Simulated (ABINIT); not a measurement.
# K2LiGaF6 (Fm-3m): changed settings of a GW run in ABINIT, part 2 of 2

What do changed inputs do to GW on K2LiGaF6 (Fm-3m)?

ABINIT 10.8.3; PBEsol and many-body steps on it, plane waves. Known limits of the many-body steps: not at the basis limit; exchange with frozen shells missing; no spin-orbit coupling; coarse k mesh.

So far. Step 3 (Base): The gap on the mesh goes from 6.01 eV to 10.27 eV, a correction of +4.25 eV. Step 4 (No symmetry in the self-energy): Against G0W0 in ABINIT (2×2×2 mesh, 82 bands, screening to 87.1 eV, Godby-Needs plasmon pole), the gap moves by +0.000 eV.

### Step 6. Fewer bands in the self-energy

Level of this step: G0W0 on PBEsol, plane waves, norm-conserving pseudopotentials (ABINIT).

File run.abi:

```
acell 3*1.0 Angstrom
rprim 
  -0.000000000000 4.054210000000 4.054210000000
  4.054210000000 0.000000000000 4.054210000000
  4.054210000000 4.054210000000 -0.000000000000
ntypat 4
znucl 19 3 31 9
natom 10
typat 1 1 2 3 4 4 4 4 4 4
xred 
  0.750000000000 0.750000000000 0.750000000000
  0.250000000000 0.250000000000 0.250000000000
  0.500000000000 0.500000000000 0.500000000000
  0.000000000000 0.000000000000 0.000000000000
  0.761506000000 0.238494000000 0.238494000000
  0.238494000000 0.238494000000 0.761506000000
  0.238494000000 0.761506000000 0.761506000000
  0.238494000000 0.761506000000 0.238494000000
  0.761506000000 0.238494000000 0.761506000000
  0.761506000000 0.761506000000 0.238494000000
pp_dirpath "pseudos"
pseudos "K.upf, Li.upf, Ga.upf, F.upf"
ecut 36
ngkpt 2 2 2
nshiftk 1
shiftk 0 0 0
kptopt 1
chksymbreak 0
istwfk *1
occopt 1
irdwfk 1
optdriver 4
nband 58
gwcalctyp 0
ecutsigx 36
symsigma 1
nkptgw 1
kptgw 
  0.0000000000 0.0000000000 0.0000000000
bdgw 
  36 42
ecuteps 3.2
irdscr 1
ppmodel 1
indata_prefix "in"
outdata_prefix "out"
tmpdata_prefix "tmp"
```

The run is started by

```sh
$ OMP_NUM_THREADS=1 mpirun -n 4 abinit run.abi > log
```

Log:

```text
.Version 10.8.3 of ABINIT. v10.8.2 released Aug 2026.

 Symmetries : space group Fm -3 m (#225); Bravais cF (face-center cubic)
[... echo of the input left out ...]
== DATASET  1 ==================================================================
-   mpi_nproc: 4, omp_nthreads: 1 (-1 if OMP is not activated)

--- !DatasetInfo
iteration_state: {dtset: 1, }
dimensions: {natom: 10, nkpt: 3, mband: 58, nsppol: 1, nspinor: 1, nspden: 1, mpw: 9377, }
cutoff_energies: {ecut:  36.0, pawecutdg:  -1.0, }
electrons: {nelect:   7.60000000E+01, charge:   0.00000000E+00, occopt:   1.00000000E+00, tsmear:   1.00000000E-02, }

 SIGMA: Calculation of the GW corrections

 Based on a program developped by R.W. Godby, V. Olevano, G. Onida, and L. Reining.
 Incorporated in ABINIT by V. Olevano, G.-M. Rignanese, and M. Torrent.
.Using double precision arithmetic ; gwpc =  8

[... cell and pseudopotentials left out ...]
--------------------------------------------------------------------------------

 ==== K-mesh for the wavefunctions ====
 Number of points in the irreducible wedge :     3
[... list of points left out ...]
 Together with 48 symmetry operations and time-reversal symmetry
 yields     8 points in the full Brillouin Zone.

 ==== Q-mesh for screening function ====
 Number of points in the irreducible wedge :     3
[... list of points left out ...]
 Together with 48 symmetry operations and time-reversal symmetry
 yields     8 points in the full Brillouin Zone.

 vcoul_init : cutoff-mode = AUXILIARY_FUNCTION
 q-points for optical limit:   1
     1)      0.000010    0.000020    0.000030
 setmesh: FFT mesh size selected  =    60x   60x   60
          total number of points  =       216000

 Number of electrons calculated from density =   76.0000; Expected =   76.0000
[...]
number of q-points in BZ                            8
 number of frequencies for dSigma/dE                 9
 frequency step for dSigma/dE [eV]                0.25
 number of omega for Sigma on real axis              0
 max omega for Sigma on real axis  [eV]           0.00
 zcut for avoiding poles [eV]                     0.10

 EPSILON^-1 parameters (SCR file):
 dimension of the eps^-1 matrix on file            259
 dimension of the eps^-1 matrix used               259
 number of plane-waves for wavefunctions          9377
 number of bands                                    82
 number of q-points in IBZ                           3
 number of frequencies                               2
 number of real frequencies                          1
 number of imag frequencies                          1

 matrix elements of self-energy operator (all in [eV])

 Perturbative Calculation

--- !SelfEnergy_ee
iteration_state: {dtset: 1, }
kpoint     : [   0.000,    0.000,    0.000, ]
spin       : 1
KS_gap     :    6.015
QP_gap     :   10.368
Delta_QP_KS:    4.354
data: !SigmaeeData |
     Band     E0 <VxcDFT>   SigX SigC(E0)      Z dSigC/dE  Sig(E)    E-E0       E
       36  -0.207 -22.688 -30.153   5.364   0.813  -0.230 -24.397  -1.708  -1.916
       37  -0.207 -22.688 -30.153   5.364   0.813  -0.230 -24.397  -1.708  -1.916
       38  -0.207 -22.688 -30.153   5.364   0.813  -0.230 -24.397  -1.708  -1.916
       39   5.808 -13.743  -8.992  -1.783   0.891  -0.122 -11.097   2.645   8.453
       40   9.664 -11.069  -5.686  -1.753   0.908  -0.102  -7.775   3.294  12.958
       41   9.664 -11.069  -5.686  -1.753   0.908  -0.102  -7.775   3.294  12.958
       42   9.664 -11.069  -5.686  -1.753   0.908  -0.102  -7.775   3.294  12.958

== END DATASET(S) ==============================================================
================================================================================

 -outvars: echo values of variables after computation  --------
           etotal      0.0000000000E+00
            nband          58
             nkpt           3
          spgroup         225
 [... the other variables as echoed above ...]

 Calculation completed.
```

Wall time 9.8 s (4 MPI ranks of Arm Neoverse N1, shared host); peak memory 1.1 GiB.

Numbers from this step:

```
G0W0 gap on the points computed              : 10.37 eV
starting gap on the mesh                     : 6.015 eV
k of the valence top                         : 0, 0, 0
k of the conduction bottom                   : 0, 0, 0
Z at the valence top                         : 0.813
Z at the conduction bottom                   : 0.891
least direct G0W0 gap on the computed points : 10.37 eV
```

### Step 7. Scissors in G

run.abi: that of step 6 with these lines changed.

```diff
@@ -32,3 +32,3 @@
 optdriver 4
-nband 58
+nband 82
 gwcalctyp 0
@@ -44,2 +44,3 @@
 ppmodel 1
+mbpt_sciss 1.0 eV
 indata_prefix "in"
```

Log:

```text
.Version 10.8.3 of ABINIT. v10.8.2 released Aug 2026.

 Symmetries : space group Fm -3 m (#225); Bravais cF (face-center cubic)
[... echo of the input left out ...]
== DATASET  1 ==================================================================
-   mpi_nproc: 4, omp_nthreads: 1 (-1 if OMP is not activated)

--- !DatasetInfo
iteration_state: {dtset: 1, }
dimensions: {natom: 10, nkpt: 3, mband: 82, nsppol: 1, nspinor: 1, nspden: 1, mpw: 9377, }
cutoff_energies: {ecut:  36.0, pawecutdg:  -1.0, }
electrons: {nelect:   7.60000000E+01, charge:   0.00000000E+00, occopt:   1.00000000E+00, tsmear:   1.00000000E-02, }

 SIGMA: Calculation of the GW corrections

 Based on a program developped by R.W. Godby, V. Olevano, G. Onida, and L. Reining.
 Incorporated in ABINIT by V. Olevano, G.-M. Rignanese, and M. Torrent.
.Using double precision arithmetic ; gwpc =  8

[... cell and pseudopotentials left out ...]
--------------------------------------------------------------------------------

 ==== K-mesh for the wavefunctions ====
 Number of points in the irreducible wedge :     3
[... list of points left out ...]
 Together with 48 symmetry operations and time-reversal symmetry
 yields     8 points in the full Brillouin Zone.

 ==== Q-mesh for screening function ====
 Number of points in the irreducible wedge :     3
[... list of points left out ...]
 Together with 48 symmetry operations and time-reversal symmetry
 yields     8 points in the full Brillouin Zone.

 vcoul_init : cutoff-mode = AUXILIARY_FUNCTION
 q-points for optical limit:   1
     1)      0.000010    0.000020    0.000030
 setmesh: FFT mesh size selected  =    60x   60x   60
          total number of points  =       216000

 Number of electrons calculated from density =   76.0000; Expected =   76.0000
[...]
number of frequencies for dSigma/dE                 9
 frequency step for dSigma/dE [eV]                0.25
 number of omega for Sigma on real axis              0
 max omega for Sigma on real axis  [eV]           0.00
 zcut for avoiding poles [eV]                     0.10
 scissor energy [eV]                              1.00

 EPSILON^-1 parameters (SCR file):
 dimension of the eps^-1 matrix on file            259
 dimension of the eps^-1 matrix used               259
 number of plane-waves for wavefunctions          9377
 number of bands                                    82
 number of q-points in IBZ                           3
 number of frequencies                               2
 number of real frequencies                          1
 number of imag frequencies                          1

 matrix elements of self-energy operator (all in [eV])

 Perturbative Calculation

--- !SelfEnergy_ee
iteration_state: {dtset: 1, }
kpoint     : [   0.000,    0.000,    0.000, ]
spin       : 1
KS_gap     :    6.015
QP_gap     :   10.354
Delta_QP_KS:    4.339
data: !SigmaeeData |
     Band     E0 <VxcDFT>   SigX SigC(E0)      Z dSigC/dE  Sig(E)    E-E0       E
       36  -0.207 -22.688 -30.153   5.205   0.811  -0.233 -24.522  -1.833  -2.040
       37  -0.207 -22.688 -30.153   5.205   0.811  -0.233 -24.522  -1.833  -2.040
       38  -0.207 -22.688 -30.153   5.205   0.811  -0.233 -24.522  -1.833  -2.040
       39   5.808 -13.743  -8.992  -2.053   0.887  -0.127 -11.236   2.506   8.314
       40   9.664 -11.069  -5.686  -2.181   0.899  -0.113  -8.090   2.978  12.642
       41   9.664 -11.069  -5.686  -2.181   0.899  -0.113  -8.090   2.978  12.642
       42   9.664 -11.069  -5.686  -2.181   0.899  -0.113  -8.090   2.978  12.642

== END DATASET(S) ==============================================================
================================================================================

 -outvars: echo values of variables after computation  --------
           etotal      0.0000000000E+00
            nband          82
             nkpt           3
          spgroup         225
 [... the other variables as echoed above ...]

 Calculation completed.
```

It took 11 s on 4 MPI ranks; peak memory 1.1 GiB; 42 s of CPU time.

Numbers from this step:

* G0W0 gap on the points computed: 10.35 eV
* starting gap on the mesh: 6.015 eV
* k of the valence top: 0, 0, 0
* k of the conduction bottom: 0, 0, 0
* Z at the valence top: 0.811
* Z at the conduction bottom: 0.887
* least direct G0W0 gap on the computed points: 10.35 eV

### Step 8. Exchange cutoff of one hartree

run.abi: that of step 7 with these lines changed.

```diff
@@ -34,3 +34,3 @@
 gwcalctyp 0
-ecutsigx 36
+ecutsigx 1
 symsigma 1
@@ -44,3 +44,2 @@
 ppmodel 1
-mbpt_sciss 1.0 eV
 indata_prefix "in"
```

Log:

```text
.Version 10.8.3 of ABINIT. v10.8.2 released Aug 2026.

 Symmetries : space group Fm -3 m (#225); Bravais cF (face-center cubic)
[... echo of the input left out ...]
== DATASET  1 ==================================================================
-   mpi_nproc: 4, omp_nthreads: 1 (-1 if OMP is not activated)

--- !DatasetInfo
iteration_state: {dtset: 1, }
dimensions: {natom: 10, nkpt: 3, mband: 82, nsppol: 1, nspinor: 1, nspden: 1, mpw: 9377, }
cutoff_energies: {ecut:  36.0, pawecutdg:  -1.0, }
electrons: {nelect:   7.60000000E+01, charge:   0.00000000E+00, occopt:   1.00000000E+00, tsmear:   1.00000000E-02, }

 SIGMA: Calculation of the GW corrections

 Based on a program developped by R.W. Godby, V. Olevano, G. Onida, and L. Reining.
 Incorporated in ABINIT by V. Olevano, G.-M. Rignanese, and M. Torrent.
.Using double precision arithmetic ; gwpc =  8

[... cell and pseudopotentials left out ...]
--------------------------------------------------------------------------------

 ==== K-mesh for the wavefunctions ====
 Number of points in the irreducible wedge :     3
[... list of points left out ...]
 Together with 48 symmetry operations and time-reversal symmetry
 yields     8 points in the full Brillouin Zone.

 ==== Q-mesh for screening function ====
 Number of points in the irreducible wedge :     3
[... list of points left out ...]
 Together with 48 symmetry operations and time-reversal symmetry
 yields     8 points in the full Brillouin Zone.

 vcoul_init : cutoff-mode = AUXILIARY_FUNCTION
 q-points for optical limit:   1
     1)      0.000010    0.000020    0.000030
 setmesh: FFT mesh size selected  =    36x   36x   36
          total number of points  =        46656

 Number of electrons calculated from density =   76.0000; Expected =   76.0000
[...]
number of q-points in BZ                            8
 number of frequencies for dSigma/dE                 9
 frequency step for dSigma/dE [eV]                0.25
 number of omega for Sigma on real axis              0
 max omega for Sigma on real axis  [eV]           0.00
 zcut for avoiding poles [eV]                     0.10

 EPSILON^-1 parameters (SCR file):
 dimension of the eps^-1 matrix on file            259
 dimension of the eps^-1 matrix used                51
 number of plane-waves for wavefunctions          9377
 number of bands                                    82
 number of q-points in IBZ                           3
 number of frequencies                               2
 number of real frequencies                          1
 number of imag frequencies                          1

 matrix elements of self-energy operator (all in [eV])

 Perturbative Calculation

--- !SelfEnergy_ee
iteration_state: {dtset: 1, }
kpoint     : [   0.000,    0.000,    0.000, ]
spin       : 1
KS_gap     :    6.015
QP_gap     :    6.834
Delta_QP_KS:    0.820
data: !SigmaeeData |
     Band     E0 <VxcDFT>   SigX SigC(E0)      Z dSigC/dE  Sig(E)    E-E0       E
       36  -0.207 -22.688 -18.747   3.430   0.868  -0.152 -16.291   6.397   6.190
       37  -0.207 -22.688 -18.747   3.430   0.868  -0.152 -16.291   6.397   6.190
       38  -0.207 -22.688 -18.747   3.430   0.868  -0.152 -16.291   6.397   6.190
       39   5.808 -13.743  -3.435  -2.275   0.898  -0.113  -6.526   7.217  13.024
       40   9.664 -11.069  -2.639  -2.329   0.904  -0.107  -5.556   5.513  15.177
       41   9.664 -11.069  -2.639  -2.329   0.904  -0.107  -5.556   5.513  15.177
       42   9.664 -11.069  -2.639  -2.329   0.904  -0.107  -5.556   5.513  15.177

== END DATASET(S) ==============================================================
================================================================================

 -outvars: echo values of variables after computation  --------
           etotal      0.0000000000E+00
            nband          82
             nkpt           3
          spgroup         225
 [... the other variables as echoed above ...]

 Calculation completed.
```

Elapsed: 6.9 s, on 4 MPI ranks; peak memory 0.82 GiB; 27 s of CPU time.

The run ended normally, though the input holds a fault or crude settings.

The fault put into this input: exchange cutoff of one hartree. It printed a gap of 6.83 eV, an artefact of the input.

### Step 9. A keyword of another program

run.abi: that of step 8 with these lines changed.

```diff
@@ -34,3 +34,3 @@
 gwcalctyp 0
-ecutsigx 1
+ecutsigx 36
 symsigma 1
@@ -44,2 +44,3 @@
 ppmodel 1
+nomega 100
 indata_prefix "in"
```

Log:

```text
.Version 10.8.3 of ABINIT. v10.8.2 released Aug 2026.

 Symmetries : space group Fm -3 m (#225); Bravais cF (face-center cubic)
================================================================================
 Values of the parameters that define the memory need of the present run
     intxc =       0    ionmov =       0      iscf =       7    lmnmax =       6
     lnmax =       6     mgfft =      60  mpssoang =       3    mqgrid =    3001
     natom =      10  nloc_mem =       1    nspden =       1   nspinor =       1
    nsppol =       1      nsym =      48    n1xccc =    2501    ntypat =       4
    occopt =       1   xclevel =       2
-    mband =          82        mffmem =           1         mkmem =           1
       mpw =        9377          nfft =      216000          nkpt =           3
================================================================================
  Rough estimation (10% accuracy) of disk space for files :
================================================================================

--------------------------------------------------------------------------------
------------- Echo of variables that govern the present computation ------------
--------------------------------------------------------------------------------
 -outvars: echo values of preprocessed input variables --------
            acell      1.8897261259E+00  1.8897261259E+00  1.8897261259E+00 Bohr

             bdgw          36      42
      chksymbreak           0
             ecut      3.60000000E+01 Hartree
          ecuteps      3.20000000E+00 Hartree
         ecutsigx      3.60000000E+01 Hartree
          ecutwfn      3.60000000E+01 Hartree
-          fftalg         312
           irdscr           1
           irdwfk           1

              ixc     -116133
[...]
ntypat           4
              occ      2.000000  2.000000  2.000000  2.000000  2.000000  2.000000
                       2.000000  2.000000  2.000000  2.000000  2.000000  2.000000
                       2.000000  2.000000  2.000000  2.000000  2.000000  2.000000
                       2.000000  2.000000  2.000000  2.000000  2.000000  2.000000
[...]
0.000000  0.000000  0.000000  0.000000  0.000000  0.000000
                       0.000000  0.000000  0.000000  0.000000  0.000000  0.000000
                       0.000000  0.000000  0.000000  0.000000
        optdriver           4
            rprim     -0.0000000000E+00  4.0542100000E+00  4.0542100000E+00
                       4.0542100000E+00  0.0000000000E+00  4.0542100000E+00
[...]
spgroup         225

             xred      7.5000000000E-01  7.5000000000E-01  7.5000000000E-01
[...]
7.6150600000E-01  2.3849400000E-01  7.6150600000E-01
                       7.6150600000E-01  7.6150600000E-01  2.3849400000E-01
            znucl       19.00000    3.00000   31.00000    9.00000

================================================================================

 chkinp: Checking input parameters for consistency.

--- !ERROR
message: |
    Found token: `NOMEGA` in the input file.
    This name is not one of the registered input variable names (see
    Action: check your input file. Perhaps you mistyped the input variable,
    or specified "img", although this was not permitted for this input variable.

--- !ERROR
message: |
    Found token: `NOMEGA` in the input file.
    This name is not one of the registered input variable names (see
    Action: check your input file. Perhaps you mistyped the input variable,
    or specified "img", although this was not permitted for this input variable.

--- from the log ---
Found token: `NOMEGA` in the input file.
    This name is not one of the registered input variable names (see
    Action: check your input file. Perhaps you mistyped the input variable,
    or specified "img", although this was not permitted for this input variable.
```

Elapsed: 0.98 s, on 4 MPI ranks; peak memory 0.05 GiB.

The run stopped with an error after 0.98 s.

The program's words: Found token: `NOMEGA` in the input file. This name is not one of the registered input variable names (see Action: check your input file. Perhaps you mistyped the input variable, or specified "img", although this was not permitted for this input variable.

The fault put into this input: a keyword of another program.

### Step 10. Side by side

Times are wall times on 4 MPI ranks of Arm Neoverse N1, shared host, good to a factor of about two. A run's time includes the screening step that it read.

```
                                 run   mesh  bands  screening cutoff (eV)  DFT gap (eV)  gap on the mesh (eV)  direct (eV)  ε∞ used  time
                                base  2×2×2     82                   87.1         6.015                10.266       10.266     2.05  47 s
      no symmetry in the self-energy  2×2×2     82                   87.1         6.015                10.266       10.266     2.05  54 s
smaller part of the screening matrix  2×2×2     82                   21.8         6.015                12.305       12.305     2.05  45 s
      fewer bands in the self-energy  2×2×2     58                   87.1         6.015                10.369       10.369     2.05  47 s
                       scissors in G  2×2×2     82                   87.1         6.015                10.354       10.354     2.05  47 s
```

### Step 11. Results

| Property | Result |
| --- | --- |
| base | 10.266 eV |
| no symmetry in the self-energy | 10.266 eV |
| smaller part of the screening matrix | 12.305 eV |
| fewer bands in the self-energy | 10.369 eV |
| scissors in G | 10.354 eV |
| known limits | not at the basis limit; exchange with frozen shells missing; no spin-orbit coupling; coarse k mesh |

**Reading.** No symmetry in the self-energy: no change against base (keys changed: symsigma). Smaller part of the screening matrix: +2.039 eV against base (keys changed: ecuteps). Fewer bands in the self-energy: +0.103 eV against base (keys changed: nband). Scissors in G: +0.088 eV against base (keys changed: mbpt_sciss). Bands and cutoff are finite, so the gap is not at the basis limit. The miss can reach some tenths of an eV and take either sign; the mesh is an error of its own. In the G0W0 runs levels were corrected at 1 k point alone, so a gap called «on the mesh» is the least over those, and an edge elsewhere would be missed. The 2×2×2 mesh is coarse for this cell, which bears on the long-range parts of exchange and screening. The norm-conserving file of at least one element keeps a d shell over frozen s and p shells of the same row. Exchange with those shells is missing from the self-energy, an error of 0.3 to 0.9 eV in cases checked, whose sign depends on which edge lies on those atoms. The many-body steps are scalar-relativistic: spin-orbit coupling is not in them.

[Paths, hosts, dates, memory and timing lines, banners, echoed tables and standing remarks are left out of the program output.]

[Logs are printed without paths, hosts, clocks, repeated set-up lines and the standing remarks that a program may print on its own settings, such as how far it seeks lower states.]

[Runs of the session that timed out or met a known fault of the program may be left out.]

[Hosts, paths, dates, database ids (printed as entryN), source tags and the programs' standing remarks are cut or masked in the printed files.]

[G0W0 gaps are taken among the corrected bands and points alone; a level outside them can change the order at an edge.]

[Where the unnamed code stands beside ABINIT at settings called matched, ABINIT's density can come from a denser mesh and the files from another edition; pairs whose starting gaps differed by over 0.03 eV were left out, so agreement reads better than it is.]
